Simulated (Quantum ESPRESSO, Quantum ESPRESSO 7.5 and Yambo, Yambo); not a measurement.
**CaF2 (Fluorite): Bethe-Salpeter spectra with Yambo**

Aim: the absorption spectrum of CaF2 (Fluorite) with electron-hole interaction, and what each part of the kernel does.

Main program and level: Quantum ESPRESSO 7.5 and Yambo 5.3.0; PBE and many-body steps on it, plane waves.

## 1. The structure

It takes space group Fm-3m (No. 225, cubic). The conventional cell has a = 5.462 Å, b = 5.462 Å, c = 5.462 Å, α = 90.00°, β = 90.00°, γ = 90.00°. Nearest to Ca lie 8 F at 2.37 Å. Nearest to F lie 4 Ca at 2.37 Å. Farther neighbours and most contacts between anions are not listed.

The cell and positions come from the Crystallography Open Database and are kept as given unless a step says otherwise.

## 2. Empty states on the mesh, 6×6×6 mesh, 181 bands

This step: Quantum ESPRESSO 7.5; DFT, PBE, plane waves, norm-conserving pseudopotentials.

The sums over transitions need many empty states on a uniform mesh; this step solves for them.

pw.in reads:

```
&control
  calculation = 'nscf'
  prefix = 'x'
  outdir = 'o'
  pseudo_dir = 'pseudo'
/
&system
  ibrav = 0
  nat = 3
  ntyp = 2
  ecutwfc = 72.0
  nbnd = 181
  force_symmorphic = .true.
/
&electrons
  conv_thr = 1e-9
  electron_maxstep = 80
  diago_full_acc = .true.
  diago_thr_init = 5e-6
/
ATOMIC_SPECIES
  Ca 40.078 Ca.upf
  F 18.998 F.upf
CELL_PARAMETERS angstrom
  0.0000000000 2.7310000000 2.7310000000
  2.7310000000 0.0000000000 2.7310000000
  2.7310000000 2.7310000000 -0.0000000000
ATOMIC_POSITIONS crystal
  Ca 0.0000000000 0.0000000000 0.0000000000
  F 0.2500000000 0.2500000000 0.2500000000
  F 0.7500000000 0.7500000000 0.7500000000
K_POINTS automatic
  6 6 6 0 0 0
```

On the command line:

```sh
$ OMP_NUM_THREADS=1 mpirun -n 4 pw.x -nk 4 -in pw.in > pw.out
```

The log of the run:

```text
Program PWSCF v.7.5 starts

     This program is part of the open-source Quantum ESPRESSO suite
     for quantum simulation of materials; please cite
         "P. Giannozzi et al., J. Phys.:Condens. Matter 21 395502 (2009);
         "P. Giannozzi et al., J. Phys.:Condens. Matter 29 465901 (2017);
         "P. Giannozzi et al., J. Chem. Phys. 152 154105 (2020);
     in publications or presentations arising from this work. More details at

     Atomic positions and unit cell read from directory:
     o/x.save/

     Message from routine setup:
[...]
73.7421  75.6251  77.3438  77.3438  78.7429  78.7429  78.8901  78.8901
     [... 11 further rows ...]
   142.2927 142.2927 143.8722 144.2510 144.2510 144.6958 145.0186 145.0186
   146.1089 146.1089 146.2576 148.1791 148.8001

          k =-0.3536-0.3536 0.3536 (  2824 PWs)   bands (ev):

     [... further k-points ...]

     highest occupied, lowest unoccupied level (ev):     3.3957   10.7279

     XML data file, pseudopotentials, collected wavefunctions

=------------------------------------------------------------------------------=
   JOB DONE.
=------------------------------------------------------------------------------=
```

Elapsed: 18 s, on 4 MPI ranks of Arm Neoverse V2, shared host; peak memory 0.37 GiB; 72 s of CPU time.

This step gave:

```yaml
gap: 7.332 eV
k_of_the_valence_top: 0, -0.5, -0.5
k_of_the_conduction_bottom: 0, 0, 0
least_direct_gap: 7.585 eV
k_points_computed: 16
lowest_point_of_the_top_converged_band_above_the_valence_top: 141.6351 eV
```

On this mesh the gap is 7.332 eV.

The density comes from a self-consistent run that is not shown.

## 3. Conversion and set-up

This step: Yambo 5.3.0; conversion and set-up on PBE, plane waves, norm-conserving pseudopotentials.

The states are converted to the many-body program's format and the q mesh is built.

On the command line:

```sh
$ (cd o/x.save; p2y > p2y.log; mv SAVE ../..); yambo > setup.log
```

The log of the run:

```text
 Yambo, version 5.3.0

 [02] CORE Variables Setup
 =========================

  [02.01] Unit cells
  ==================

  Cell kind             :  FCC
  Atoms in the cell     :  Ca  F
  number of Ca atoms    :  1
  number of F  atoms    :  2

  List of atomic masses
  Mass of Ca    :  40.07800
  Mass of F     :  18.99800

  List of atomic coordinates    : [cc]
  Ca1       :  0.000000  0.000000  0.000000  order 1
  F1       :  2.580421  2.580421  2.580421  order 2
  F2       :  7.741263  7.741263  7.741263  order 3

  Alat factors          :  5.160842  5.160842  5.160842 [a.u.]
[...]
Q [ 1]         [rlu]:  0.000000  0.000000  0.000000
 Q [ 2]         [rlu]:  0.65164E-17  0.65164E-17  0.16667
 Q [ 3]         [rlu]:  0.13033E-16  0.13033E-16  0.33333
[...]
Q [ 8]         [rlu]: -0.91463E-17  0.16667     -0.33333
 Q [ 9]         [rlu]: -0.13033E-16  0.16667     -0.16667
 Q [10]         [rlu]:  0.22864E-17  0.33333      0.33333
     [... 4 further rows ...]
 Q [15]         [rlu]:  0.166667  0.333333 -0.333333
 Q [16]         [rlu]:  0.166667 -0.500000 -0.333333

  [03.01] X indexes
  =================

   [03.01.01] Sigma indexes
   ========================

 [06] Game Over & Game summary
```

## 4. Screening and self-energy, 6×6×6 mesh, 181 bands, screening to 210.9 eV

Now the one-shot GW correction: screening in the RPA, then the self-energy of the levels asked for.

This step: G0W0 on PBE, plane waves, norm-conserving pseudopotentials.

gw1.in reads:

```
HF_and_locXC
gw0
dyson
ppa
em1d
rim_cut
RandQpts= 1000000
RandGvec= 1 RL
EXXRLvcs= 72 Ry
VXCRLvcs= 288 Ry
Chimod= "HARTREE"
% BndsRnXp
 1 | 181 |
%
NGsBlkXp= 15.5 Ry
% LongDrXp
 1 | 1 | 1 |
%
% GbndRnge
 1 | 181 |
%
DysSolver= "n"
ExtendOut
PPAPntXp= 27.21138 eV
% QPkrange
 13 | 13 | 11 | 14 |
 1 | 1 | 11 | 14 |
%
```

On the command line:

```sh
$ OMP_NUM_THREADS=1 mpirun -n 4 yambo -F gw1.in -J gw1 -C gw1 > gw1.log
```

The log of the run:

```text
 Yambo, version 5.3.0

 [02] CORE Variables Setup
 =========================

  [... cell, symmetries and grids as in the set-up ...]

  [02.05] Energies & Occupations
  ==============================

  [X] === General ===
  [X] Electronic Temperature                        :  0.000000  0.000000 [eV K]
  [X] Bosonic    Temperature                        :  0.000000  0.000000 [eV K]
  [X] Finite Temperature mode                       : no
  [X] El. density                                   :  0.58914E+24 [cm-3]
[...]
QP @ state[ 1 ] b range                          :  11  14
   QP @ state[ 2 ] K range                          :  13  13
   QP @ state[ 2 ] b range                          :  11  14
   GF energies kind                                 : Perdew, Burke & Ernzerhof(X)+Perdew, Burke & Ernzerhof(C)
   GF WF`s kind                                     : Perdew, Burke & Ernzerhof(X)+Perdew, Burke & Ernzerhof(C)
   Xs energies kind                                 : Perdew, Burke & Ernzerhof(X)+Perdew, Burke & Ernzerhof(C)
   Xs WF`s kind                                     : Perdew, Burke & Ernzerhof(X)+Perdew, Burke & Ernzerhof(C)

 [11] Game Over & Game summary
```

This step gave:

* G0W0 gap on the points computed: 10.35 eV
* starting gap on the mesh: 7.332 eV
* k of the valence top: 0, -0.5, -0.5
* k of the conduction bottom: 0, 0, 0
* least direct G0W0 gap on the computed points: 10.67 eV

The gap on the mesh goes from 7.33 eV to 10.35 eV, a correction of +3.02 eV.

The gap opens by 3.022 eV; the next steps shift the empty bands rigidly by 3.089 eV, the correction at the start's least direct gap.

## 5. Excitons

Light makes an electron and a hole together. The Bethe-Salpeter equation adds their screened attraction and their exchange, in a window of bands around the gap.

This step: Bethe-Salpeter equation on PBE with a scissors shift, plane waves, norm-conserving pseudopotentials.

bse3.in reads:

```
optics
bss
bse
em1s
dipoles
rim_cut
RandQpts= 1000000
RandGvec= 1 RL
Chimod= "HARTREE"
BSKmod= "SEX"
BSEmod= "resonant"
BSSmod= "d"
BSENGexx= 30 Ry
BSENGBlk= 6 Ry
% BSEQptR
 1 | 1 |
%
% BSEBands
 8 | 17 |
%
% BEnRange
 0 | 16 | eV
%
% BDmRange
 0.1 | 0.1 | eV
%
BEnSteps= 161
% BLongDir
 1 | 0 | 0 |
%
% BndsRnXs
 1 | 90 |
%
NGsBlkXs= 6 Ry
% LongDrXs
 1 | 1 | 1 |
%
% KfnQP_E
 3.089 | 1.0 | 1.0 |
%
WRbsWF
```

On the command line:

```sh
$ OMP_NUM_THREADS=1 mpirun -n 4 yambo -F bse3.in -J bse3 -C bse3 > bse3.log
```

The log of the run:

```text
 Yambo, version 5.3.0

 [02] CORE Variables Setup
 =========================

  [... cell, symmetries and grids as in the set-up ...]

  [02.05] Energies & Occupations
  ==============================

  [X] === General ===
  [X] Electronic Temperature                        :  0.000000  0.000000 [eV K]
  [X] Bosonic    Temperature                        :  0.000000  0.000000 [eV K]
  [X] Finite Temperature mode                       : no
  [X] El. density                                   :  0.58914E+24 [cm-3]
  [X] Fermi Level                                   :  3.395697 [eV]

  [X] === Gaps and Widths ===
  [X] Conduction Band Min                           :  7.332238 [eV]
  [X] Valence Band Max                              :  0.000000 [eV]
  [X] Filled Bands                                  :  12
  [X] Empty Bands                                   :   13  181
  [X] Direct Gap                                    :  7.584991 [eV]
  [X] Direct Gap localized at k                     :  1
  [X] Indirect Gap                                  :  7.332238 [eV]
  [X] Indirect Gap between kpts                     :  13   1
  [X] Last valence band width                       :  0.829785 [eV]
  [X] 1st conduction band width                     :  2.070350 [eV]

 [03] Transferred momenta grid and indexing
 ==========================================

 [BZ sampling] Q-grid is User defined and/or read from the database

 IBZ Q-points                                      :  16
 BZ  Q-points                                      :  216

 K/Q-points units:
 rlu = crystal or reduced units; cc = cartesian coordinates; iku = interal k-units

 Q [ 1]         [rlu]:  0.000000  0.000000  0.000000
 Q [ 2]         [rlu]:  0.65164E-17  0.65164E-17  0.16667
 Q [ 3]         [rlu]:  0.13033E-16  0.13033E-16  0.33333
 Q [ 4]         [rlu]: -0.91463E-17 -0.91463E-17 -0.50000
 Q [ 5]         [rlu]: -0.10256E-16  0.16667      0.16667
 Q [ 6]         [rlu]: -0.16281E-16  0.16667      0.33333
 Q [ 7]         [rlu]:  0.35831E-16  0.16667      0.50000
 Q [ 8]         [rlu]: -0.91463E-17  0.16667     -0.33333
 Q [ 9]         [rlu]: -0.13033E-16  0.16667     -0.16667
 Q [10]         [rlu]:  0.22864E-17  0.33333      0.33333
     [... 4 further rows ...]
 Q [15]         [rlu]:  0.166667  0.333333 -0.333333
 Q [16]         [rlu]:  0.166667 -0.500000 -0.333333

  [03.01] X + BSE indexes
  =======================

   [03.01.01] Sigma indexes
   ========================

 [04] Coloumb potential Random Integration (RIM)
 ===============================================

  [04.01] RIM initialization
  ==========================

  * Diagonal components only detected *

  8 x (sBL volume)        :  0.033418 [a.u.]
  sBZ random points       :  1000000
  Points outside the sBZ  :   7968281
  RL volume               :  0.902294 [a.u.]
  Integrated volume       :  0.905885 [a.u.]

  [04.02] RIM integrals
  =====================

  Gamma point sphere radius             :  0.058427 [a.u.]
  Points outside the sphere             :   800476
  [Int_sBZ(q=0) 1/q^2]*(Vol_sBZ)^(-1/3) =:  7.776341
                                 should be <:  7.795600

  Summary of Coulomb integrals for non-metallic bands |Q|[au] RIM/Bare

  Q [1] 0.100000E-4 0.997530 * Q [2] 0.175727 1.067779
  Q [5] 0.202912 1.066842 * Q [9] 0.286961 1.030576
  Q [6] 0.336492 1.022482 * Q [3] 0.351454 1.020007
  Q [10] 0.405824 1.016898 * Q [8] 0.442237 1.015050
  Q [14] 0.453725 1.013869 * Q [7] 0.497031 1.011980
  Q [11] 0.527181 1.011262 * Q [4] 0.527181 1.011769
  Q [12] 0.573922 1.010572 * Q [15] 0.600222 1.010060
  Q [13] 0.608736 1.009835 * Q [16] 0.641665 1.009137

 [WARNING] [BS] User bands 8-17 break level degeneracy

 [05] External/Internal QP corrections
 =====================================

 [QP_apply] Action to be applied: USER defined scissor

  [05.01]  QP corrections report
  ==============================

  [K+QP] === General ===
  [K+QP] Electronic Temperature                     :  0.000000  0.000000 [eV K]
[...]
[K+QP] Filled Bands                               :  12
  [K+QP] Empty Bands                                :   13  181
  [K+QP] Direct Gap                                 :  10.67399 [eV]
  [K+QP] Direct Gap localized at k                  :  1
  [K+QP] Indirect Gap                               :  10.42124 [eV]
  [K+QP] Indirect Gap between kpts                  :  13   1
  [K+QP] Last valence band width                    :  0.829785 [eV]
  [K+QP] 1st conduction band width                  :  2.070350 [eV]

  [coarse-grid] Minimum Bare Gap        [ev]:  7.332238
  [coarse-grid] Minimum Gap Correction  [ev]:  3.089000

  Eqp @ K [ 1]
  -36.03117 -19.85520 -19.08481 -16.96212 -16.96212 -16.96212  -2.09024  -2.09024
   -2.09024  -0.25275  -0.25275  -0.25275  10.42124  12.27901  12.27901  14.32058
   14.32058  14.32058  20.07466  20.07466  20.07466  25.98528  26.73278  26.73278
  Eqp @ K [ 2]
  -36.02296 -19.92101 -19.15738 -16.97251 -16.97251 -16.84154  -1.97010  -1.97010
   -1.87655  -0.54879  -0.37483  -0.37483  11.09108  12.33344  12.33344  14.08536
   14.25326  14.25326  18.94930  20.65170  20.65170  25.92837  25.92837  26.84357
  Eqp @ K [ 3]
[...]
Eqp @ K [ 4]
[...]
Eqp @ K [ 5]
[...]
Eqp @ K [ 6]
[...]
Eqp @ K [ 7]
[...]
Eqp @ K [ 8]
[...]
Eqp @ K [ 9]
[...]
-1.63739  -0.35827  -0.35827   0.00000  11.23366  12.63034  13.18661  13.96706
     [... 5 further rows ...]
   -1.34312  -0.70598  -0.30149  -0.06050  11.46030  12.80801  12.95286  13.37971
   13.98196  17.64990  17.70961  18.91092  19.74707  23.27645  24.96649  25.44882

 [06] Dipoles
 ============

  [06.01] Setup: observables and procedures
  =========================================

  [WARNING] [r,Vnl^pseudo] included in position and velocity dipoles.

  [WARNING] In case H contains other non local terms, these are neglected

 [07] Static Dielectric Matrix
 =============================

 [WR./bse3//ndb.em1s]------------------------------------------------------------
  Brillouin Zone Q/K grids (IBZ/BZ)                :   16  216   16  216
  RL vectors                                       :   3695 [WF]
  Coulomb cutoff potential                         : none
  Electronic Temperature                           :  0.000000 [K]
  Bosonic    Temperature                           :  0.000000 [K]
  Static diel. fun.  energies                      : Perdew, Burke & Ernzerhof(X)+Perdew, Burke & Ernzerhof(C)
  wavefunctions                                    : Perdew, Burke & Ernzerhof(X)+Perdew, Burke & Ernzerhof(C)
  Global Gauge                                     : length
  X matrix size                                    :   89
  X band range                                     :    1   90
  X e/h energy range                               : -1.000000 -1.000000 [eV]
  X Time ordering                                  : T
  X Hxc Kernel                                     : HARTREE
  X Drude frequency                                :  0.000000  0.000000
  X poles                                          :  100.0000 [o/o]
  RL vectors in the sum                            :   3695
  [r,Vnl] included                                 : yes
  Field direction                                  :  0.577350E-5  0.577350E-5  0.577350E-5
  BZ energy Double Grid                            : no
  BZ energy DbGd points                            : 0
  BZ Q point size factor                           : -1.000000
  X Optical Averaged directions                    : none

 [08] Bethe Salpeter Equation driver
 ===================================

  [08.01] Bethe Salpeter Equation @q1
  ===================================

   [08.01.01] Transition pre-analysis @q1
   ======================================

   [08.01.02] Transition Groups build-up @q1
   =========================================

   [BSK] Transition groups (total):   32
   [BSK] Size (resonant):   5400
   [BSK]         (total):   5400
   [BSK] N. of matrices :  1

   [08.01.03] Loading Dipoles @q1
   ==============================

   [08.01.04] Independent Particles properties @q1
   ===============================================

   ==========================================================

   [BSE] Exchange components :   821
   [BSE] Correlation components :    89   459

    [08.01.05.01] Screened interaction header I/O
    =============================================

    [08.01.05.02] Main kernel loop
    ==============================

    [08.01.05.03] Wave-Function Phases
    ==================================

    [BSE] WF phases found       :  65.70312 [o/o]

   [08.01.06] BSE solver(s) @q1
   ============================

   [08.01.07] Diago Solver @q1
   ===========================

 [11] Game Over & Game summary
```

Numbers from this step:

```
transitions in the window                                      : 5400
direct gap of the transition levels                            : 10.67 eV
lowest state                                                   : 9.414 eV
first strong exciton (over a fiftieth of the strongest listed) : 9.502 eV
binding of the lowest state below the direct gap               : 1.260 eV
Coulomb term of one mesh cell                                  : 0.9010 eV
```

The binding is 1.4 times the screened Coulomb term of one mesh cell (0.90 eV), so it is not shown settled.

The lowest state lies at 9.414 eV, 1.260 eV under the direct gap.

Lines within 3 meV are set at the lowest of them, and the highest group, which the list may cut short, is left out. Lines of the exciton spectrum (strongest = 100):

| position (eV) | lines merged | strength, relative |
| --- | --- | --- |
| 9.414 | 2 | 0.0 |
| 9.465 | 3 | 0.0 |
| 9.501 | 3 | 90 |
| 9.577 | 1 | 0.0 |
| 9.581 | 2 | 0.0 |
| 10.018 | 1 | 0.0 |
| 10.098 | 3 | 0.0 |
| 10.117 | 3 | 14 |
| 10.204 | 3 | 100 |
| 10.256 | 2 | 0.0 |

The ε₂ has structure finer than the step of the table below, so its rows give means over 0.5 eV, whole bins alone (the curve runs from 0 to 16 eV). Peaks (eV: height): BSE 9.50: 6.53, 10.20: 7.99, 10.70: 4.35, 11.60: 2.87; no electron-hole interaction 11.50: 1.31, 13.00: 5.06, 13.50: 4.40.

Field along x; broadening 0.1 eV; transition window only. Limits: finite bands, cutoff and mesh; exciton not shown settled in the k mesh. Table of ε₂ by photon energy; means over each step:

| photon energy (eV) | BSE | no electron-hole interaction |
| --- | --- | --- |
| 0.5 | 0.00321 | 0.00194 |
| 1.0 | 0.00355 | 0.00210 |
| 1.5 | 0.00396 | 0.00228 |
| 2.0 | 0.00443 | 0.00249 |
| 2.5 | 0.00501 | 0.00272 |
| 3.0 | 0.00570 | 0.00299 |
| 3.5 | 0.00655 | 0.00329 |
| 4.0 | 0.00761 | 0.00366 |
| 4.5 | 0.00896 | 0.00408 |
| 5.0 | 0.0107 | 0.00459 |
| 5.5 | 0.0131 | 0.00519 |
| 6.0 | 0.0163 | 0.00593 |
| 6.5 | 0.0210 | 0.00684 |
| 7.0 | 0.0281 | 0.00799 |
| 7.5 | 0.0401 | 0.00947 |
| 8.0 | 0.0632 | 0.0114 |
| 8.5 | 0.121 | 0.0141 |
| 9.0 | 0.433 | 0.0180 |
| 9.5 | 3.23 | 0.0241 |
| 10.0 | 3.34 | 0.0362 |
| 10.5 | 3.76 | 0.109 |
| 11.0 | 2.95 | 0.161 |
| 11.5 | 2.43 | 0.799 |
| 12.0 | 1.46 | 0.529 |
| 12.5 | 1.15 | 1.44 |
| 13.0 | 0.734 | 3.98 |
| 13.5 | 0.478 | 4.07 |
| 14.0 | 0.191 | 3.46 |
| 14.5 | 0.0945 | 2.49 |
| 15.0 | 0.0524 | 1.67 |
| 15.5 | 0.0254 | 1.24 |

The program warns that the window of bands cuts a degenerate level, which breaks the symmetry of states and spectrum.

[end of part 1 of 3]

[Paths, hosts, dates, memory and timing lines, banners, echoed tables and standing remarks are left out of the program output.]

[Logs are printed without paths, hosts, clocks, repeated set-up lines and the standing remarks that a program may print on its own settings, such as how far it seeks lower states.]

[Runs of the session that timed out or met a known fault of the program may be left out.]

[Hosts, paths, dates, database ids (printed as entryN), source tags and the programs' standing remarks are cut or masked in the printed files.]
